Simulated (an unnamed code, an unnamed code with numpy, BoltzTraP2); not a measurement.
## AgI: polar coupling, polarons and model mobilities

Aim: how strongly do carriers in AgI couple to the lattice, and what mobility can be expected? The cell was relaxed beforehand at this level; its volume lies 12.6 % under that of the starting entry.

Calculated with the unnamed code; DFT LDA, scalar-relativistic, plane waves, PAW.

Most raw output is cut from this account.

### 1. Set-up

The structure is cubic, space group Fm-3m (No. 225). Conventional cell: a = 5.900 Å, b = 5.900 Å, c = 5.900 Å, α = 90.00°, β = 90.00°, γ = 90.00°. Ag has 6 I at 2.95 Å nearest. Nearest to I lie 6 Ag at 2.95 Å. Farther neighbours and most contacts between anions are not listed.

### 2. Tight relaxation

The runs that follow take small differences, which need a base closer to rest than an ordinary relaxation gives.

input.yaml

```yaml
crystal:
  lattice:
    - [0.0, 2.9500071592, 2.9500071592]
    - [2.9500071592, 0.0, 2.9500071592]
    - [2.9500071592, 2.9500071592, 0.0]
  atoms:
    - { symbol: Ag, position: [0.0, 0.0, 0.0] }
    - { symbol: I, position: [0.5, 0.5, 0.5] }
kpoints:
  mp_grid: { grid: [10, 10, 10] }
hamiltonian:
  xc: lda
scf:
  occupations: { method: gaussian, width: 0.01 }
output:
  forces: true
  stress: true
  eigenvalues: true
relax:
  adjacent_minimum: "off"
  f_tol: 0.001
  max_steps: 60
  cell: { stress_tol: 0.01 }
```

Launch:

```sh
$ dft run input.yaml --threads 2 --pin off --max-ram 5120MiB --backend cpu --events-out ev --progress --plain --runs-dir out
```

Run time: 4.3 s. Hardware: 2 threads of Intel Xeon Platinum 8259CL at 2.50GHz (Skylake/Cascade Lake), shared host; peak memory 0.43 GiB.

Little changed from the start: no atom moved by 0.005 Å and no cell edge by 0.1 %.

This step gave:

```yaml
free_energy: -14814.2364 eV
pressure: 0.009801 GPa
energy_per_atom: -7407.1182 eV
volume_per_atom: 25.66 Å³
vbm_k: 0, 0, -0.5
cbm_k: 0, -0.5, -0.5
gap_on_the_ground_state_mesh: 0.1561 eV
direct_gap_on_the_ground_state_mesh: 2.547 eV
```

### 3. Effective masses

The curvature is taken from levels at small steps around each extremum, in 13 directions and at two step lengths.

input.yaml

```yaml
crystal:
  lattice:
    - [0.0, 2.9495266963, 2.9495266963]
    - [2.9495266963, 0.0, 2.9495266963]
    - [2.9495266963, 2.9495266963, 0.0]
  atoms:
    - { symbol: Ag, position: [0.0, 0.0, 0.0] }
    - { symbol: I, position: [0.5, 0.5, 0.5] }
kpoints:
  mp_grid: { grid: [10, 10, 10] }
hamiltonian:
  xc: lda
scf:
  occupations: { method: gaussian, width: 0.01 }
  n_extra_bands: 8
output:
  eigenvalues: true
  eigenstates:
    kpoints:
      - [0.0, -0.5, -0.5]
      - [0.0, -0.496244546, -0.496244546]
      - [0.003755454, -0.5, -0.496244546]
      - [0.003755454, -0.496244546, -0.5]
      - [0.002655507, -0.497344493, -0.494688986]
      - [-0.002655507, -0.497344493, -0.5]
      - [0.002655507, -0.494688986, -0.497344493]
      - [-0.002655507, -0.5, -0.497344493]
      [... 151 more points cut here ...]
checkpoint:
  read: start.run
  write: ck
  compress: false
  write_wavefunctions: false
  write_every: 100000
```

It took 3.9 s on 2 threads; peak memory 0.43 GiB; 7.4 s of CPU time.

Numbers from this step:

```yaml
gap: 0.1561 eV
least_direct_gap_at_the_extrema: 2.547 eV
```

Principal masses from central differences at 0.008 and 0.03 1/Å; none where several bands meet, where no mass tensor could be fitted or where the gap at the point is too small for a parabola. Band extrema:

```
      band  point  k1    k2    k3  valleys in the zone  degeneracy  E - E_VBM (eV)  direct gap there (eV)  m1 (m_e)  m2 (m_e)  m3 (m_e)  DOS mass of one valley (m_e)  conductivity mass (m_e)  non-parabolicity (1/eV)
conduction      X   0  -0.5  -0.5                    3           1          0.1561                  3.148       0.2       0.2      0.45                         0.262                    0.246                        -
conduction      Γ   0     0     0                    1           1          0.8871                  2.547     0.144     0.144     0.144                         0.144                    0.144                        -
   valence      L   0     0  -0.5                    4           2               0                  2.887         -         -         -                             -                        -                        -
```

The refined gap is 0.156 eV, within a few meV of the value on the ground-state mesh. Spin–orbit coupling is left out, and with these heavy atoms it can move the edges and change the masses.

### 4. Deformation potentials

Levels of different cells share no zero. Differences between bands need none; single edges are taken against the potential at the nuclei and a deep semicore band.

This step: DFT LDA, scalar-relativistic, plane waves, PAW (unnamed code with numpy post-processing).

Numbers from this step:

```
bulk modulus                            : 56 GPa
conduction volume potential             : -1.766 eV, from the deepest semicore band
valence volume potential                : -4.653 eV, from the deepest semicore band
C11                                     : 89.7 GPa
C12                                     : 39.1 GPa
C44                                     : 12.4 GPa
Ξu of the X valleys                     : 3.849 eV, Herring-Vogt Xi_u of that conduction valley
effective acoustic potentials           : 3.66 eV, electrons, as the scattering model takes them: the volume part, with a shear part where a uniaxial potential or b and d were obtained; below cubic symmetry the r.m.s. over the strain directions that were run, each counted once
volume deformation potential of the gap : 2.888 eV, dE_gap/dlnV
pressure coefficient of the gap         : -51.6 meV/GPa
```

Central differences at +-0.005; hydro per unit volume strain; trig: xy = yz = xz; mean over a degenerate set; potential at the nuclei: smooth potential under a Gaussian of 0.2 Å, mean over atoms; neither reference gives absolute potentials. Deformation, by row:

```
strain        band  point  kx (Å⁻¹)  ky (Å⁻¹)  kz (Å⁻¹)  dE/d(strain), from the electrostatic potential at the nuclei (eV)  the same from the deepest semicore band (eV)  lowest branch less the mean (eV)  highest branch less the mean (eV)
 hydro  conduction      X    -1.065         0         0                                                             -1.347                                        -1.766                                 -                                  -
 hydro     valence      L    -0.533     0.533    -0.533                                                             -4.235                                        -4.653                                 0                                  0
    zz  conduction      X    -1.065         0         0                                                             -2.632                                        -3.051                                 -                                  -
    zz  conduction      X         0         0    -1.065                                                              1.217                                         0.798                                 -                                  -
    zz     valence      L    -0.533     0.533    -0.533                                                             -4.236                                        -4.655                            -3.462                              3.462
  trig  conduction      X    -1.065         0         0                                                              0.001                                         0.001                                 -                                  -
  trig     valence      L    -0.533     0.533    -0.533                                                             -0.816                                        -0.816                            -0.769                              0.769
  trig     valence      L    -0.533    -0.533    -0.533                                                               2.45                                          2.45                                 0                                  0
```

One per cent more volume, by uniform scaling, moves the gap of 0.16 eV by +29 meV.

### 5. Zone-centre phonons and dielectric response

Polar scattering is set by the two dielectric constants and the longitudinal optical modes, which linear response at the zone centre gives.

This step: DFT LDA, scalar-relativistic, plane waves, PAW (unnamed code).

input.yaml, the sections that differ from step 3:

```yaml
scf:
  occupations: { method: fixed }
output:
  eigenvalues: true
phonons:
  method: dfpt
  dielectric: true
  rigid_motions: translations
# crystal, kpoints, hamiltonian: as in step 3
# checkpoint: removed
```

It took 58 s on 2 threads; peak memory 0.76 GiB.

This step gave:

```yaml
gamma_frequencies: 0, 0, 0, 74.53, 74.53, 74.53 cm⁻¹ (negative: imaginary), no LO-TO term
point_group: m-3m
```

ε∞:

```
8.76 0.00 0.00
0.00 8.76 0.00
0.00 0.00 8.76
```

ε₀ (ions relaxed, fixed cell):

```
16.89  0.00  0.00
 0.00 16.89  0.00
 0.00  0.00 16.89
```

Born charge (rows field, columns displacement) (e), principal values of the symmetric part by kind of site:

```
atom  atoms with these values    low  middle   high   mean
 Ag1                        1   1.66    1.66   1.66   1.66
  I2                        1  -1.66   -1.66  -1.66  -1.66
```

In full for Ag1:

```
1.66 0.00 0.00
0.00 1.66 0.00
0.00 0.00 1.66
```

Transverse modes. Lines of the infrared spectrum (strongest = 100):

```
position (cm⁻¹)  label  IR intensity ((D/A)^2/amu), degenerate modes summed, relative
             74    T1u                                                            100
```

No LO-TO term; unit eigenvectors of the mass-weighted matrix. Modes at Γ, with each element's share of the kinetic energy:

```
mode  frequency (cm⁻¹)  symmetry  Ag %  I %
   1               0.0       T1u    46   54
   2               0.0       T1u    46   54
   3               0.0       T1u    46   54
   4              74.5       T1u    54   46
   5              74.5       T1u    54   46
   6              74.5       T1u    54   46
```

Displacements in mode 5 (74.5 cm⁻¹), the largest set to 1:
```
Ag1  0.00  1.00  0.00
I2   0.00 -0.85  0.00
```

The ions raise the dielectric constant from 8.76 to 16.9, as means over the axes. At Γ itself the modes leave out the LO-TO term; with it the longitudinal polar modes lie above their transverse partners.

### 6. Polaron and mobility models

The masses and dielectric data now enter closed formulas: Feynman's polaron for polar coupling, and, with the potentials and the stiffness, relaxation times for acoustic, polar and impurity scattering.

This step: DFT LDA, scalar-relativistic, plane waves, PAW (unnamed code with numpy post-processing).

Numbers from this step:

| Property | Result |
| --- | --- |
| electron hydrogenic level | 11.7 meV, effective-mass donor or acceptor, conductivity mass and static constant |
| electron bohr radius | 36.4 Å |
| hole hydrogenic level | 17.9 meV, effective-mass donor or acceptor, conductivity mass and static constant |
| hole bohr radius | 23.8 Å |
| Fröhlich estimate of the gap shift | -33.7 meV, zero-point, weak-coupling estimate |
| Wannier exciton binding | 26.3, 7.08 meV, with eps_inf and with eps_static |

Parabolic valleys; elastic rates added, polar scattering with in-scattering (Rode's ladder). Electrons at 300 K, model:

```
n = N_ionised (cm^-3)  mobility (cm²/Vs)  |S| (uV/K)  conductivity (S/cm)  power factor (uW/cm K²)
              1.00e15                208        1036               0.0334                   0.0358
              1.00e16                208         838                0.333                    0.234
              1.00e17                204         641                 3.27                     1.34
              1.00e18                192         448                 30.8                      6.2
              1.00e19                181         256                  289                       19
              1.00e20                187          93                 2990                       26
```

Isotropic Froehlich model, one effective LO mode; binding, v, w, mass and radius near 0 K, while the mobility takes v and w at 300 K. Polarons, by row:

```
 carrier  Froehlich alpha  alpha hw (meV)  Feynman binding energy (meV)     v     w  model mass v²/w² (band masses)  radius (Å)  Hellwarth mobility at 300 K (cm²/Vs)
electron            0.916            11.8                            12  3.05  2.83                            1.16        89.3                                   180
    hole             1.71            21.9                          22.5  3.15  2.71                            1.35        34.6                                  56.7
```

300 K, model. Table of mobility, electron, mobility by carriers:

```
carriers (cm^-3)  mobility, electron, mobility (cm²/Vs)
          1.0e15                                    208
          1.0e16                                    208
          1.0e17                                    204
          1.0e18                                    192
          1.0e19                                    181
          1.0e20                                    187
```

Models at n = N_ionised = 1e16 cm^-3; no intervalley or optical deformation scattering. The electron mobility by temperature; values in cm²/Vs:

```
temperature (K)  Hellwarth polaron  acoustic  polar optical  impurity  total
            100                418     57000            649     35800    596
            150                285     31000            366     57200    353
            200                231     20200            281     80600    273
            300                180     11000            214     1.3e5    208
            400                154      7130            183     1.9e5    176
            500                137      5100            163     2.5e5    156
            700                116      3080            138     3.9e5    129
```

Models at n = N_ionised = 1e16 cm^-3; no intervalley or optical deformation scattering. Hole mobility, Hellwarth polaron against temperature:

```
temperature (K)  hole mobility, Hellwarth polaron (cm²/Vs)
            100                                        124
            150                                       86.5
            200                                       71.2
            300                                       56.7
            400                                       49.1
            500                                       44.2
            700                                       37.9
```

Formulas: α = (e²/4πε₀ħ)(1/ε∞ − 1/ε₀)√(m/2ħω) with the density-of-states mass of one valley; Feynman's variational v and w at temperature (Ōsaka), with Hellwarth's mobility on the conductivity mass; acoustic rate ∝ D² kT g(E)/C; Brooks–Herring impurities; elastic rates added at each energy, and the polar term solved with its in-scattering on Rode's ladder of energies E ± ħω; hydrogenic level 13.6 eV · m/ε₀² on the conductivity mass. The relaxation-time rows were computed again from the same inputs, since a first pass had left out the in-scattering and read low.

The models took:

| Item | Value |
| --- | --- |
| masses from | DFT LDA, scalar-relativistic, plane waves, PAW  |
| coupling from | DFT LDA, scalar-relativistic, plane waves, PAW  |
| ε∞ | 8.758  |
| ε static | 16.89  |
| LO energy | 12.83 meV, effective (Hellwarth-Biaggio B) |
| longitudinal modulus | 79.4 GPa |
| potential reference | deepest semicore band  |
| electron DOS mass | 0.262 m_e, one valley and band |
| electron conductivity mass | 0.246 m_e |
| electron valleys or bands | 3  |
| electron deformation potential | 3.66 eV (0.5 at least) |
| hole DOS mass | 0.91 m_e, one valley and band |
| hole conductivity mass | 0.375 m_e |
| hole valleys or bands | 8  |

### 7. Summary of results

```
electron polaron                           : α = 0.916, binding 12 meV, Hellwarth mobility (polar modes) 180 cm²/Vs at 300 K
hole polaron                               : α = 1.71, binding 22.5 meV, Hellwarth mobility (polar modes) 56.7 cm²/Vs at 300 K
electron mobility, model, 300 K, 1e17 cm⁻³ : 204 cm²/Vs
electron hydrogenic level                  : 11.7 meV, effective-mass donor or acceptor, conductivity mass and static constant
electron bohr radius                       : 36.4 Å
hole hydrogenic level                      : 17.9 meV, effective-mass donor or acceptor, conductivity mass and static constant
hole bohr radius                           : 23.8 Å
Fröhlich estimate of the gap shift         : -33.7 meV, zero-point, weak-coupling estimate
Wannier exciton binding                    : 26.3, 7.08 meV, with eps_inf and with eps_static
```

What this shows: The relaxation-time mobilities include in-scattering, computed again from the inputs after a first pass without it. The electron couples weakly to the polar modes (α under 1), and a band picture holds. The hole couples with intermediate strength, and forms a large polaron of raised mass. No relaxation-time mobility is given for the hole: the model takes no shear part into its acoustic potential for this edge. The continuum model cannot tell whether a carrier traps itself on a few atoms, as holes do in many halides and oxides. With so small a gap the lightly doped rows ignore the carriers excited across it. Two models stand side by side: the polaron model dresses the carrier and counts polar modes alone, while the relaxation-time model keeps the bare mass and adds acoustic and impurity scattering, so their mobilities need not agree. Hellwarth's formula also reads low where kT is well under the phonon energy, by about 3kT/2ħω. For electrons at 300 K and 1e16 cm⁻³ the polar optical scattering limits the model's mobility. These are closed-form models on parabolic, isotropic bands, good for trends. They leave out intervalley, optical deformation and piezoelectric scattering, so where polar coupling is weak the mobilities can be several times too high, for holes up to ten times. Semilocal functionals usually give gaps that are too small, and light masses that are too light along with them. Spin–orbit coupling is left out, which can shift and split bands of the heavier elements.

[Launcher and loader lines and one remark on files are left out of these logs.]

[Logs are printed without paths, hosts, clocks, repeated set-up lines and the standing remarks that a program may print on its own settings, such as how far it seeks lower states.]

[Hosts, paths, dates, database ids (printed as entryN), source tags and the programs' standing remarks are cut or masked in the printed files.]
